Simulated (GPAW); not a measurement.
**BeTe: second-harmonic generation and kin**

Aim: the second-order susceptibility of BeTe, which has no centre of inversion. The cell comes from an older database entry, whose edges can differ from later determinations, mostly by under a per cent.

Program: GPAW 26.7.0. Level of theory: DFT, PBE, plane-wave PAW (GPAW data sets), scalar-relativistic, independent-particle second-harmonic generation. Results are calculated unless marked as measured.

Most raw output is cut from this account.

The database entry behind the starting cell differs from later determinations by our own check (an axis about 1.5 % short against later determinations), so it need not match the best structure at ambient conditions.

## (1) Set-up

The structure is cubic, space group F-43m (No. 216). Conventional cell: a = 5.540 Å, b = 5.540 Å, c = 5.540 Å, α = 90.00°, β = 90.00°, γ = 90.00°. Nearest to Te lie 4 Be at 2.40 Å. Be has 4 Te at 2.40 Å nearest. Farther neighbours and most contacts between anions are not listed.

As a file:

```cif
data_structure
_symmetry_space_group_name_H-M 'F-43m'
_symmetry_Int_Tables_number 216
_cell_length_a 5.5400
_cell_length_b 5.5400
_cell_length_c 5.5400
_cell_angle_alpha 90.000
_cell_angle_beta 90.000
_cell_angle_gamma 90.000
_cell_volume 170.03
loop_
_atom_site_label
_atom_site_type_symbol
_atom_site_symmetry_multiplicity
_atom_site_Wyckoff_symbol
_atom_site_fract_x
_atom_site_fract_y
_atom_site_fract_z
_atom_site_occupancy
Te1 Te 4 c 0.25000 0.25000 0.25000 1
Be1 Be 4 a 0.00000 0.00000 0.00000 1
```

## (2) Ground state

The self-consistent density comes first; it also tells whether there is a gap, which decides the occupations and the need for a Drude term.

This step: DFT, PBE, plane-wave PAW (GPAW data sets), scalar-relativistic, ground state (GPAW 26.7.0).

gs.py

```python
from ase import Atoms
from ase.dft.bandgap import bandgap
from gpaw import GPAW, PW, FermiDirac

atoms = Atoms(['Te', 'Be'],
              cell=[[0.000000000000, 2.770000000000, 2.770000000000],
                    [2.770000000000, 0.000000000000, 2.770000000000],
                    [2.770000000000, 2.770000000000, 0.000000000000]],
              scaled_positions=[[0.750000000000, 0.750000000000, 0.750000000000],
                                [0.000000000000, 0.000000000000, 0.000000000000]],
              pbc=[True, True, True])
atoms.calc = GPAW(mode=PW(400), xc='PBE', kpts={'size': (7, 7, 7), 'gamma': True},
                  occupations=FermiDirac(0.05), maxiter=150, txt='gs.txt')
print('energy (eV)', atoms.get_potential_energy())
print('Fermi level (eV)', atoms.calc.get_fermi_level())
print('valence electrons', atoms.calc.get_number_of_electrons())
print('gap (eV)', bandgap(atoms.calc, output=None)[0])
print('direct gap (eV)', bandgap(atoms.calc, direct=True, output=None)[0])
atoms.calc.write('gs.gpw')
```

Launch:

```console
$ OMP_NUM_THREADS=1 python gs.py
```

It took 2.9 s on 1 thread of Arm Neoverse V2, shared host; peak memory 0.12 GiB.

Read-outs, printed or worked out from the files:

```
energy                 : -7.590 eV
Fermi energy           : 6.489 eV
gap on the k-mesh      : 1.919 eV
direct gap on the mesh : 3.584 eV
electrons              : 8
```

There is a gap, 1.92 eV on this mesh (points off the mesh can give less).

## (3) Momentum matrix elements

First the matrix elements, on the mesh without point-group folding.

This step: DFT, PBE, plane-wave PAW (GPAW data sets), scalar-relativistic, bands at fixed density, momentum matrix elements (GPAW 26.7.0).

nlo.py

```python
from ase.dft.bandgap import bandgap
from gpaw import GPAW, FermiDirac
from gpaw.nlopt.matrixel import make_nlodata

calc = GPAW('gs.gpw').fixed_density(kpts={'size': (10, 10, 10), 'gamma': False}, nbands=20, convergence={'bands': 14},
                                    occupations=FermiDirac(0.001), symmetry={'point_group': False, 'time_reversal': True}, txt='nlo.txt')
print('gap (eV)', bandgap(calc, output=None)[0])
print('direct gap (eV)', bandgap(calc, direct=True, output=None)[0])
print('top band over the Fermi level (eV)', min(calc.get_eigenvalues(kpt=k)[13] for k in range(len(calc.get_ibz_k_points()))) - calc.get_fermi_level())
calc.write('nlo.gpw', mode='all')
make_nlodata('nlo.gpw', ni=0, nf=14).write('mml.npz')
```

Launch:

```console
$ OMP_NUM_THREADS=1 python nlo.py
```

Wall time 77 s (1 thread); peak memory 0.36 GiB.

This step gave:

| Property | Result |
| --- | --- |
| direct gap on the mesh | 3.689 eV |

## (4) Second-harmonic generation

The second-order response, which needs sums over three bands.

This step: DFT, PBE, plane-wave PAW (GPAW data sets), scalar-relativistic, independent-particle second-harmonic generation (GPAW 26.7.0).

shg.py

```python
import numpy as np
from gpaw.mpi import world
from gpaw.nlopt.basic import NLOData
from gpaw.nlopt.shg import get_shg

nlodata = NLOData.load('mml.npz', comm=world)
w = np.linspace(0.05, 6, 121)
for pol in ['xyz']:
    x = get_shg(nlodata, freqs=w, eta=0.05, pol=pol, eshift=1.0, gauge='lg', out_name=f'shg_{pol}.npy')
    np.savetxt(f'shg_{pol}.txt', np.c_[w, x[1].real * 1e12, x[1].imag * 1e12], fmt='%.5g', header='eV, Re and Im chi(2) in pm/V')
```

Launch:

```console
$ OMP_NUM_THREADS=1 python shg.py
```

The job ended after 6.4 s (1 thread; peak memory 0.1 GiB).

Read-outs, printed or worked out from the files:

- largest chi(2) component at low energy: 7.065 pm/V
- largest chi(2) at a resonance: 267.5 pm/V

Table of |χ(2)(−2ω;ω,ω)|, xyz by pump photon energy:

pump photon energy (eV), |χ(2)(−2ω;ω,ω)|, xyz (pm/V) and a bar:
```
      0.2          7 
      0.4          7 
      0.6          7 
      0.8          8 
      1.0          8 
      1.2          9 
      1.4         10 #
      1.6         11 #
      1.8         13 #
      2.0         15 ##
      2.2         19 ###
      2.4         17 ##
      2.6         62 ###########
      2.8         68 #############
      3.0        106 #####################
      3.2         89 #################
      3.4        109 #####################
      3.6        134 ###########################
      3.8         93 ##################
      4.0         73 ##############
      4.2         42 #######
      4.4         58 ###########
      4.6         80 ###############
      4.8        150 ##############################
      5.0         53 ##########
      5.2         70 #############
      5.4        101 ####################
      5.6         43 ########
      5.8         58 ###########
      6.0         44 ########
```

## (5) Shift current

The shift current is the intrinsic part of the bulk photovoltaic effect.

This step: DFT, PBE, plane-wave PAW (GPAW data sets), scalar-relativistic, independent-particle shift current (GPAW 26.7.0).

shift.py

```python
import numpy as np
from ase.units import Ha
from gpaw.mpi import world
from gpaw.nlopt.basic import NLOData
from gpaw.nlopt.shift import get_shift

nlodata = NLOData.load('mml.npz', comm=world)
w = np.linspace(0.0, 8, 121)
for pol in ['xyz']:
    x = get_shift(nlodata, freqs=w, eta=0.2, pol=pol, eshift=1.0 / Ha, Etol=0.01, out_name=f'shift_{pol}.npy')
    np.savetxt(f'shift_{pol}.txt', np.c_[w, x[1].real * 1e6], fmt='%.5g', header='eV, sigma in uA/V^2')
```

Launch:

```console
$ OMP_NUM_THREADS=1 python shift.py
```

Run time: 1.1 s. Hardware: 1 thread; peak memory 0.1 GiB.

Read-outs, printed or worked out from the files:

```
largest shift conductivity in size : 90.84 uA/V²
```

The shift-current conductivity, xyz by photon energy:

| photon energy (eV) | shift-current conductivity, xyz (uA/V²) |
| --- | --- |
| 0.0 | 0 |
| 0.5 | -0.130 |
| 1.0 | -0.275 |
| 1.5 | -0.458 |
| 2.0 | -0.712 |
| 2.5 | -1.11 |
| 3.0 | -1.82 |
| 3.5 | -3.36 |
| 4.0 | -8.04 |
| 4.5 | -40.5 |
| 5.0 | -78.7 |
| 5.5 | -51.8 |
| 6.0 | -31.9 |
| 6.5 | -28.6 |
| 7.0 | -13.2 |
| 7.5 | -7.33 |
| 8.0 | -2.42 |

## (6) Outcome

| Property | Result |
| --- | --- |
| largest chi(2) component at low energy (second-harmonic generation, xyz, scissors 1 eV) | 7.07 pm/V |
| largest shift conductivity in size (shift current, scissors 1 eV) | 90.8 uA/V² |

**Reading.** The largest component at low energy is 7.07 pm/V with a scissors shift of 1 eV; the highest resonance of the components run reaches 267 pm/V on the program's fine grid, a height that hangs on mesh and broadening. Heights and fine structure depend on the k-mesh and the broadening typed. These are independent-particle sums without local fields or excitons; the scissors shift is typed, and χ(2) falls as the gap grows. Spin-orbit coupling is left out although heavy atoms are present.

[Machine, clock and banner lines and Python warnings are left out of the logs.]

[Logs are printed without paths, hosts, clocks, repeated set-up lines and the standing remarks that a program may print on its own settings, such as how far it seeks lower states.]

[Hosts, paths, dates, database ids (printed as entryN), source tags and the programs' standing remarks are cut or masked in the printed files.]
